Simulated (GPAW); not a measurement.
# A resonance of the Ni K edge of YNiC2 (Amm2) against bond length

The cell was scaled uniformly, with the atoms at fixed fractional places, and the Ni K spectrum of atom 2 (2 C at 1.93 Å and 2 C at 1.98 Å (4-fold, site symmetry mm2) at V × 1) was computed each time (GPAW, LDA, excited-electron core hole (neutral cell), 16-atom cell with 5.8 Å between holes, 3×3×3 k points, dipole transitions, Gaussian full width 1.44 eV up to 4 eV, rising linearly to 3.5 eV at 25 eV). One of the maxima over 12 eV that can be followed through the series is drawn at random; its energy counts from each run's own zero, the lowest empty level, and is refined by a parabola through three grid points.

| volume | nearest distance R (Å) | maximum (eV) |
| --- | --- | --- |
| V × 0.94 | 1.889 | 25.69 |
| V × 0.97 | 1.908 | ? |
| V × 1 | 1.928 | 24.27 |
| V × 1.06 | 1.966 | 23.10 |

A scattering resonance should follow E = a + b/R². Fit this to the given rows and predict the maximum at V × 0.97.

With x = 1/R²: 0.28024, 0.26902 and 0.25872 Å⁻², mean 0.26933; the mean of E is 24.353 eV. Σ(x − x̄)(E − Ē) = 0.02791 and Σ(x − x̄)² = 0.0002317, so b = 120.4 eV Å² and a = 24.353 − 120.4 × 0.26933 = -8.09 eV. The line passes the given rows within 0.05 eV. At R = 1.908 Å, x = 0.27469 and E = 25.00 eV. The run gives 24.99 eV: the interpolation misses by +0.01 eV, against a total move of 2.59 eV over the series. The offset a shouldn't be read as the rule's energy origin: the zero itself moves with volume. Over so small a range of R any smooth trend fits this form. The hole lies in one spin channel, while the script sums the empty states of both and takes the lower zero; where the two channels are split, this blurs and shifts the curve. Quadrupole 1s→3d transitions, which feed the pre-edge, are not in the dipole spectrum.

Wall times in the study that this comes from, which may hold more runs than are used here (GPAW, LDA, spin-polarised, YNiC2, cutoff 430 eV), all on 2 MPI ranks of Arm Neoverse V1, shared host:

| run | atoms | k-mesh | spectrum's k-mesh | empty bands | core hole | wall time |
| --- | --- | --- | --- | --- | --- | --- |
| SCF | 4 | 7×7×7 | – | – | – | 48 s |
| core-level spectrum | 16 | 3×3×3 | 3×3×3 | 158 | XCH | 8.2 min |
| core-level spectrum | 16 | 3×3×3 | 3×3×3 | 151 | XCH | 7.9 min |
| core-level spectrum | 16 | 3×3×3 | 3×3×3 | 155 | XCH | 8.3 min |
| core-level spectrum | 16 | 3×3×3 | 3×3×3 | 165 | XCH | 9.4 min |

[Hosts, paths, dates, database ids (printed as entryN), source tags and the programs' standing remarks are cut or masked in the printed files.]

[Lists of maxima count a maximum above −3 eV only where it reaches 4 % of the highest in the window and stands out from its surroundings by 2 % of it (1.5 % where it reaches 55 %); shoulders and weaker maxima are passed over, and of the rest the first, up to two pre-edge ones and the few strongest are named.]
